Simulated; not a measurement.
# 2H-MoS2 monolayer in a perpendicular field, part 2 of 2

Aim: how the 2H-MoS2 monolayer screens a field along its normal, and what the field does to its bands. A positive field points along +c.

Plane-wave DFT, PBE-D3(BJ), built-in PAW (set soft_1); PAW set soft_1.

So far. Step 2 (Relaxation): The lattice constant a goes from 3.180 to 3.154 Å.

## 3. Atoms held, field 0

A sawtooth potential applies the field, turning back in the middle of the vacuum. With the dipole correction the typed value is the field outside the slab. The induced dipole is small, so the SCF threshold is tight.

The cell differs from the one that the last finished run ended in (c 37.563 → 21.135 Å).

File input.yaml:

```yaml
crystal:
  lattice:
    - [3.1540061608, 0.0, 0.0]
    - [-1.5770030804, 2.7314494589, 0.0]
    - [0.0, 0.0, 21.134939565]
  atoms:
    - { symbol: S, position: [0.3333333333, 0.6666666667, 0.4258351424] }
    - { symbol: Mo, position: [0.0, 0.0, 0.5] }
    - { symbol: S, position: [0.3333333333, 0.6666666667, 0.5741648576] }
kpoints:
  mp_grid: { grid: [18, 18, 1] }
  band_path:
    path: [[0, 0, 0], [0.5, 0, 0], [0.33333333, 0.33333333, 0], [0, 0, 0]]
    npoints: 16
hamiltonian:
  xc: pbe
  dispersion: d3bj
  pseudopotentials: { kind: paw, paw: { folder: soft_1 } }
scf:
  occupations: { method: fermi_dirac, width: 0.02585 }
  convergence: { dr2_threshold: 1.0e-10 }
efield:
  axis: 3
  dipole_correction: true
  ramp_position: 0.97
  ramp_width: 0.06
  amplitude: 0
output:
  dos: { projected: true, e_range: [-6, 5] }
  write_potential: true
  write_density: true
  volumetric_format: npy
  elf: true
```

The run is started by

```bash
dft run input.yaml --threads 2 --pin off --max-ram 3072MiB --backend cpu --events-out ev --progress --plain --runs-dir out
```

Numbers of over 12 decimals in the logs are rounded to 6 here.

Output:

```text
[...]
Crystal: 3 atoms, lattice volume = 182.078 Å³
Basis set: ecut = 420 eV, 3503 PW (Γ)
Bands: 17, of which v1, the nominal top of the filled ones, is band 13 counted from 1 (12 counted from 0)
Symmetry: 6 space group operations
k-points: 37 of 324 (time reversal used)
[...]
SCF iter   1: F=—  HF=-6765.248690 eV  |F-HF|=—  |Δ(HF+E_count)|=         —  Δρ=4.79e-2  dr2=6.40e0  ethr=3.10e-3  p=0.000 e·Å  D=1.88e-14 V/Å  ΔV_dip=-0.00 eV  dr2_dipole=4.96e-9  V_vac-E_F(+/−)=5.24/5.24 eV  ⟨swp⟩=12.4  Hψ=5512  notcnv=0
efield: sawtooth ramp at fractional position 0.9700 (set: `efield.ramp_position`, or a place that a band, a saddle search or an elastic batch's reference lends), width 0.0600; the density the first Hamiltonian is built on has a dipole p = 0.000 e·Å; the dipole correction subtracts the counter field D = 1.88e-14 V/Å, which shifts the + side's vacuum level by -0.00 eV against the − side's; the planar-averaged density in the ramp window peaks in size at 1.4e-6 e/Å³
[...]
SCF iter   2: F=—  HF=-6766.815362 eV  |F-HF|=—  |Δ(HF+E_count)|=    1.57e0  Δρ=6.83e-2  dr2=2.42e1  ethr=3.10e-3  p=0.000 e·Å  D=4.96e-5 V/Å  ΔV_dip=-0.00 eV  dr2_dipole=1.54e-7  V_vac-E_F(+/−)=7.69/7.69 eV  ⟨swp⟩=4.6  Hψ=2151  notcnv=0  recentre
[...]
SCF iter  13: F=-6763.800014 eV  HF=-6763.800014 eV  |F-HF|=3.64e-11  |Δ(HF+E_count)|=  4.91e-11  Δρ=1.59e-7  dr2=4.78e-11  ethr=1.00e-12  p=0.000 e·Å  D=6.33e-8 V/Å  ΔV_dip=-0.00 eV  dr2_dipole=2.18e-12  V_vac-E_F(+/−)=5.03/5.03 eV  ⟨swp⟩=4.0  Hψ=1956  notcnv=0
SCF 1 converged in 13 iterations: F = -6763.800014 eV  dr2 = 4.78e-11
[...]
NSCF: frozen V_eff on 49 k-points
efield: sawtooth ramp at fractional position 0.9700 (kept from the solve that this one continues, or follows in the run), width 0.0600; the density the first Hamiltonian is built on has a dipole p = 0.000 e·Å; the dipole correction subtracts the counter field D = 6.33e-8 V/Å, which shifts the + side's vacuum level by -0.00 eV against the − side's; the planar-averaged density in the ramp window peaks in size at 1.4e-6 e/Å³
WARN: The output density's exchange-correlation potential varies sharply where the density is thin. Do not read a vacuum level from v_tot or v_xc, or from such a field of the output density. On a cell that repeats whose density bears no net charge and no dipole along the vacuum's axis use v_es (v_loc + v_h of the components); under efield.dipole_correction with no amplitude use v_es + v_field, which holds any externa [...]
SCF converged after 13 iterations
Free energy (F): -6763.800014 eV
[...]
Internal energy: -6763.800014 eV  (E = F + TS)
E sigma→0 (E₀):  -6763.800014 eV
Fermi energy:    -0.281673 eV
Dipole field:    D = 0.000002 V/Å  (p = 0.000002 e·Å, saw-weighted, corrected)
Work function:   Φ+ = 5.0298 eV   Φ− = 5.0299 eV
Levels:          The Fermi level and band energies are counted from a zero that moves with the ramp; work functions are not
[...]
--- Band table (eV; the first three rows and the last of 37) ---
  k-point 0: bands = [... 9 lower, -3.0243, -2.6202, -2.6202, -1.2538, 1.6677, 1.6677, 1.9039, 1.9039]
  k-point 1: bands = [... 9 lower, -3.2769, -2.6981, -2.4380, -1.2710, 1.5952, 1.7524, 1.7590, 1.8488]
  k-point 2: bands = [... 9 lower, -3.5508, -2.9055, -2.2632, -1.3418, 1.4363, 1.4728, 1.7023, 1.9750]
  k-point 36: bands = [... 9 lower, -4.7228, -4.0892, -3.3713, -1.1722, 0.6050, 1.8641, 2.4443, 3.8316]
```

Wall time 19 s (2 threads of Arm Neoverse N1, shared host); peak memory 0.44 GiB; 37 s of CPU time.

This step gave:

* gap on the k-mesh: 1.777 eV
* dipole along the normal: 2.16e-6 e·Å
* gap along the path: 1.777 eV
* smallest direct gap along the path: 1.777 eV
* ionisation energy, upper face: 5.920 eV
* electron affinity, upper face: 4.143 eV
* gap, the smaller of path and mesh: 1.777 eV

Running mean over a fixed 2.8 Å (it still follows the layers) of the planar mean; the ramp of the sawtooth is left out. Table of electron's electrostatic potential energy less the Fermi level by z:

```tsv
z (Å)	electron's electrostatic potential energy less the Fermi level (eV)
2.94	5.03
3.38	5.03
3.82	5.03
4.11	5.03
4.55	5.03
4.99	5.03
5.43	5.02
5.87	5.00
6.16	4.97
6.60	4.78
7.04	4.02
7.49	2.13
7.93	-0.147
8.37	-2.17
8.66	-3.68
9.10	-6.96
9.54	-10.3
9.98	-11.7
10.42	-11.6
10.71	-11.6
11.15	-11.7
11.59	-10.3
12.04	-6.96
12.48	-3.68
12.77	-2.17
13.21	-0.147
13.65	2.13
14.09	4.02
14.53	4.78
14.97	4.97
15.26	5.00
15.70	5.02
16.14	5.03
16.59	5.03
17.03	5.03
17.32	5.03
17.76	5.03
18.20	5.03
```

The density of states has structure finer than the step of the table below, so its rows give means over 0.25 eV, whole bins alone (the curve runs from -6 to 1.83 eV). Peaks (eV: height): -4.790: 5.88, -4.070: 9.99, -2.800: 9.74, -2.720: 6.88, 1.280: 5.88, 1.610: 5.67, 1.720: 5.58.

The density of states by energy, zero at the Fermi level of the run, which the smearing sets inside the gap; means over each step:

```tsv
energy (eV)	density of states (states/eV a cell)
-5.75	1.81
-5.50	0.939
-5.25	0.699
-5.00	1.78
-4.75	4.95
-4.50	2.02
-4.25	2.50
-4.00	4.63
-3.75	2.09
-3.50	1.55
-3.25	1.80
-3.00	1.86
-2.75	5.04
-2.50	2.44
-2.25	2.26
-2.00	2.54
-1.75	2.56
-1.50	2.66
-1.25	1.96
-1.00	1.07
-0.75	7.5e-4
-0.50	0
-0.25	0
0.00	0
0.25	0
0.50	0
0.75	5.6e-4
1.00	0.984
1.25	4.44
1.50	3.54
```

Projected DOS per atom over height of the atomic layer and energy from the Fermi level. Layers: S Mo S from below.

Values in states/eV, 22 rows by 3 columns, each cell a mean:
```
0.79 2.47 0.79
0.71 3.00 0.71
0.09 0.39 0.09
0.00 0.00 0.00
0.00 0.00 0.00
0.00 0.00 0.00
0.00 0.00 0.00
0.04 0.21 0.04
0.28 1.23 0.28
0.46 1.87 0.46
0.88 0.60 0.88
0.91 0.35 0.91
1.35 0.90 1.35
0.85 0.85 0.85
0.46 0.73 0.46
0.54 0.72 0.54
1.38 1.49 1.38
0.55 0.56 0.55
1.50 1.35 1.50
0.33 0.33 0.33
0.33 0.25 0.33
0.96 1.03 0.96
```
Columns: height of the atomic layer (Å) from 9 to 12.1; rows upwards: energy from the Fermi level (eV) from -5.96 to 1.78.

Electronic bands along the path, in eV, zero at the Fermi level of the run, which the smearing sets inside the gap:

```tsv
point	band 10	band 11	band 12	band 13	band 14	band 15	band 16	band 17
Γ	-2.74	-2.34	-2.34	-0.97	1.95	1.95	2.19	2.19
halfway	-3.35	-2.61	-2.24	-1.65	1.27	1.52	2.08	2.97
M	-4.04	-2.82	-1.79	-1.53	1.46	1.96	3.02	3.48
halfway	-4.05	-3.24	-2.82	-1.19	1.34	2.24	2.62	3.59
K	-4.44	-3.81	-3.09	-0.89	0.89	2.15	2.73	4.11
halfway	-4.11	-2.83	-1.94	-1.69	1.04	1.64	1.84	3.36
Γ	-2.74	-2.34	-2.34	-0.97	1.95	1.95	2.19	2.19
```

Valence density in the ca plane at fractional y = 0.667, with atoms of S within 0.2 Å of it. It is the smooth field of the valence electrons, not physical close to the nuclei.

Ten even steps from '0' (0.0 e/Å³) to '9' (1.1 e/Å³), each cell a mean:
```
00000000000000000001122476322110000000000000
00000000000000000001122476321100000000000000
00000000000000000013443343344321000000000000
00000000000000000148986322479862000000000000
00000000000000000388587322696695100000000000
00000000000000000388487322695595100000000000
00000000000000000258996322589973100000000000
00000000000000000024544343345421000000000000
```
Columns run along c (16.0 Å, from fractional 0.08 to 0.84 of the cell), rows up along a (3.2 Å). Atoms in or near the plane, at fractional coordinates: S at (0.43, 0.33), S at (0.57, 0.33).

ELF in the ca plane at fractional y = 0.667, with atoms of S within 0.2 Å of it. It is the smooth field of the valence electrons, not physical close to the nuclei.

Values, 5 rows by 16 columns, each cell a mean:
```
0.00 0.00 0.00 0.00 0.00 0.01 0.10 0.26 0.24 0.24 0.26 0.10 0.01 0.00 0.00 0.00
0.00 0.00 0.00 0.00 0.00 0.10 0.46 0.62 0.30 0.30 0.62 0.46 0.10 0.00 0.00 0.00
0.00 0.00 0.00 0.00 0.03 0.44 0.88 0.53 0.48 0.49 0.54 0.88 0.42 0.03 0.00 0.00
0.00 0.00 0.00 0.00 0.04 0.50 0.90 0.33 0.49 0.50 0.33 0.90 0.49 0.04 0.00 0.00
0.00 0.00 0.00 0.00 0.01 0.22 0.70 0.76 0.38 0.39 0.76 0.69 0.21 0.01 0.00 0.00
```
Columns run along c (16.0 Å, from fractional 0.08 to 0.84 of the cell), rows up along a (3.2 Å). Atoms in or near the plane, at fractional coordinates: S at (0.43, 0.33), S at (0.57, 0.33).

Electrostatic potential energy in the ca plane at fractional y = 0.667, with atoms of S within 0.2 Å of it. With pseudopotentials it is smooth inside the atoms' cores, unlike the true potential.

Values in eV, 5 rows by 16 columns, each cell a mean:
```
  5   5   5   5   5   5   4   1 -12 -12   1   4   5   5   5   5
  5   5   5   5   5   5   2  -5  -8  -7  -5   2   5   5   5   5
  5   5   5   5   5   5  -8 -35  -7  -8 -35  -7   5   5   5   5
  5   5   5   5   5   4 -11 -38  -9 -10 -38 -10   5   5   5   5
  5   5   5   5   5   5   0 -15  -6  -6 -15   0   5   5   5   5
```
Columns run along c (16.0 Å, from fractional 0.08 to 0.84 of the cell; values clipped at the 3rd and 97th percentile), rows up along a (3.2 Å). Atoms in or near the plane, at fractional coordinates: S at (0.43, 0.33), S at (0.57, 0.33).

The gap is 1.78 eV, with the valence edge 5.92 eV and the conduction edge 4.14 eV under the upper vacuum level.

## 4. Atoms held, field 0.1 V/Å

Edit input.yaml of step 3 so:

```diff
@@ -24,7 +24,6 @@
   dipole_correction: true
-  ramp_position: 0.97
-  ramp_width: 0.06
-  amplitude: 0
+  ramp_position: 0.9409
+  ramp_width: 0.1183
+  amplitude: 0.1
 output:
-  dos: { projected: true, e_range: [-6, 5] }
   write_potential: true
@@ -32,2 +31 @@
   volumetric_format: npy
-  elf: true
```

Output:

```text
[...]
Crystal: 3 atoms, lattice volume = 182.078 Å³
Basis set: ecut = 420 eV, 3503 PW (Γ)
Bands: 17, of which v1, the nominal top of the filled ones, is band 13 counted from 1 (12 counted from 0)
Symmetry: 6 space group operations
k-points: 37 of 324 (time reversal used)
[...]
--- Band table (eV; the first three rows and the last of 37) ---
  k-point 0: bands = [... 9 lower, -3.0249, -2.6207, -2.6207, -1.2542, 1.6671, 1.6671, 1.9036, 1.9036]
  k-point 1: bands = [... 9 lower, -3.2775, -2.6986, -2.4386, -1.2713, 1.5945, 1.7516, 1.7587, 1.8487]
  k-point 2: bands = [... 9 lower, -3.5513, -2.9059, -2.2639, -1.3422, 1.4342, 1.4738, 1.7017, 1.9746]
  k-point 36: bands = [... 9 lower, -4.7234, -4.0896, -3.3716, -1.1727, 0.6045, 1.8636, 2.4438, 3.8311]
[key lines of the parts left out:]
SCF converged after 13 iterations
Free energy (F): -6763.801232 eV
Fermi energy:    -0.282149 eV
Dipole field:    D = 0.024193 V/Å  (p = 0.024344 e·Å, saw-weighted, corrected)
```

Wall time 19 s (2 threads); peak memory 0.41 GiB; 39 s of CPU time.

The dipole is 0.0243 e·Å, and the gap 1.777 eV.

## 5. Single point, field -0.1 V/Å

Edit input.yaml of step 4 so:

```diff
@@ -26,3 +26,3 @@
   ramp_width: 0.1183
-  amplitude: 0.1
+  amplitude: -0.1
 output:
```

Output:

```text
[...]
Crystal: 3 atoms, lattice volume = 182.078 Å³
Basis set: ecut = 420 eV, 3503 PW (Γ)
Bands: 17, of which v1, the nominal top of the filled ones, is band 13 counted from 1 (12 counted from 0)
Symmetry: 6 space group operations
k-points: 37 of 324 (time reversal used)
[...]
--- Band table (eV; the first three rows and the last of 37) ---
  k-point 0: bands = [... 9 lower, -3.0247, -2.6205, -2.6205, -1.2541, 1.6673, 1.6673, 1.9037, 1.9037]
  k-point 1: bands = [... 9 lower, -3.2773, -2.6984, -2.4384, -1.2712, 1.5946, 1.7518, 1.7589, 1.8488]
  k-point 2: bands = [... 9 lower, -3.5511, -2.9058, -2.2637, -1.3420, 1.4344, 1.4739, 1.7019, 1.9748]
  k-point 36: bands = [... 9 lower, -4.7233, -4.0894, -3.3715, -1.1725, 0.6046, 1.8638, 2.4440, 3.8312]
[key lines of the parts left out:]
SCF converged after 13 iterations
Free energy (F): -6763.801232 eV
Fermi energy:    -0.281987 eV
Dipole field:    D = -0.024193 V/Å  (p = -0.024344 e·Å, saw-weighted, corrected)
```

The job ended after 20 s (2 threads; peak memory 0.41 GiB).

The dipole is -0.0243 e·Å, and the gap 1.777 eV.

## 6. Response, atoms held

This step: plane-wave DFT, PBE-D3(BJ), built-in PAW (set soft_1); response to a field along the normal, atoms held; PAW set soft_1.

The dipoles give the slope, and the difference of two potentials shows where the field is screened.

This step gave:

```yaml
equivalent_conductor_thickness_p_eps_0ae: 5.113 Å
distance_between_the_outer_atoms: 3.135 Å
```

Table of dipole of the cell by applied field:

```tsv
applied field (V/Å)	dipole of the cell (e·Å)
-0.1000	-0.0243
0.0000	2.2e-6
0.1000	0.0243
```

Local field over the applied field, running mean. From the potentials at -0.1 and 0.1 V/Å; running mean over 2.5 Å. Local field over applied field against z:

z (Å), local field over applied field and a bar:
```
     4.11      1.000 ##############################
     4.55      0.999 ##############################
     4.99      0.997 ##############################
     5.43      0.991 ##############################
     5.87      0.978 #############################
     6.31      0.947 ############################
     6.75      0.880 ##########################
     7.19      0.767 #######################
     7.63      0.623 ##################
     8.07      0.468 #############
     8.51      0.313 ########
     8.95      0.184 ####
     9.39      0.101 ##
     9.83      0.062 #
    10.27      0.043 
    10.86      0.043 
    11.30      0.062 #
    11.74      0.101 ##
    12.18      0.184 ####
    12.62      0.313 ########
    13.06      0.468 #############
    13.50      0.623 ##################
    13.94      0.767 #######################
    14.38      0.880 ##########################
    14.82      0.947 ############################
    15.26      0.978 #############################
    15.70      0.991 ##############################
    16.14      0.997 ##############################
    16.59      0.999 ##############################
    17.03      1.000 ##############################
```

Electrons, planar mean, per unit field. Table of induced electron density by z:

z (Å), induced electron density (e/Å³ per V/Å) and a bar from the least value:
```
      4.5    0.00000 ###############
      5.0    0.00001 ###############
      5.5    0.00004 ###############
      6.0    0.00013 ###############
      6.5    0.00037 ################
      7.0    0.00099 ###################
      7.5    0.00231 #########################
      8.0    0.00361 ##############################
      8.5    0.00201 #######################
      9.0    0.00102 ###################
      9.5    0.00034 ################
     10.0   -0.00046 #############
     10.5   -0.00006 ###############
     11.0    0.00036 ################
     11.5    0.00007 ###############
     12.0   -0.00108 ##########
     12.5   -0.00137 #########
     13.0   -0.00354 
     13.5   -0.00277 ###
     14.0   -0.00127 ##########
     14.5   -0.00049 #############
     15.0   -0.00017 ##############
     15.5   -0.00006 ###############
     16.0   -0.00002 ###############
     16.5   -0.00001 ###############
     17.0    0.00000 ###############
```

The smaller of the gaps on the path and on the k-mesh, counted as 0 under 0.03 eV. The gap stays at 1.78 eV for applied field from -0.1 to 0.1 V/Å.

By hand: between -0.1 and 0.1 V/Å the dipole changes by 0.04869 e·Å, a slope of 0.2434 e·Å²/V. A perfect conductor of thickness t has p = ε₀AEt, so t = 180.95 × 0.2434 / 8.615 = 5.11 Å (e/ε₀ = 180.95 V·Å, A in Å²).

The induced dipole is that of a conductor 5.11 Å thick.

## 7. Outcome

```yaml
gap_without_field: 1.78 eV
ionisation_energy_upper_face: 5.92 eV
electron_affinity_upper_face: 4.14 eV
equivalent_conductor_thickness_atoms_held: 5.11 Å
```

The induced dipole equals that of a perfect conductor 5.11 Å thick, while the outer atoms lie 3.13 Å apart; an out-of-plane ε follows only once a thickness t is chosen, by 1 − 1/ε = 5.11 Å / t. The gap stays within 0.01 eV of 1.78 eV over the fields run, up to 0.1 V/Å in size. The measured quasiparticle gap below is for a layer on a substrate, whose screening lowers it, so a free-standing Kohn-Sham gap can come near it by a cancelling of errors. Semilocal functionals give gaps that are too small, and excitons are not included. Spin-orbit coupling is left out, which matters for the bands of elements this heavy.

Comparison with the measured values:

```
                                                                                                 quantity  measured       PBE D3(BJ)
band gap (quasiparticle gap onset from absorbance critical point analysis, monolayer on a substrate) (eV)      2.33  1.78 (-0.55 eV)
```

Measured values from arxiv:1905.01242 (2019).

How well it matches: The band gap is off by -0.55 eV: a clear miss. Local and semilocal functionals usually give gaps below the measured ones. An optical gap can lie under the band gap by the exciton's binding. Zero-point and thermal motion shift the measured gap.

[Logs are printed without paths, hosts, clocks, repeated set-up lines and the standing remarks that a program may print on its own settings, such as how far it seeks lower states.]

[Hosts, paths, dates, database ids (printed as entryN), source tags and the programs' standing remarks are cut or masked in the printed files.]

[Maps of the electrostatic potential energy from the program leave out the sawtooth potential of an applied field or a dipole correction, so their vacuum need not be flat; planar profiles and work functions include it.]

[The density of states shown here was stored with 400 of the rows of the run's finer table, so its peaks can read low, often by over a quarter, or be missed, and its means over a window can be off by a tenth or more.]
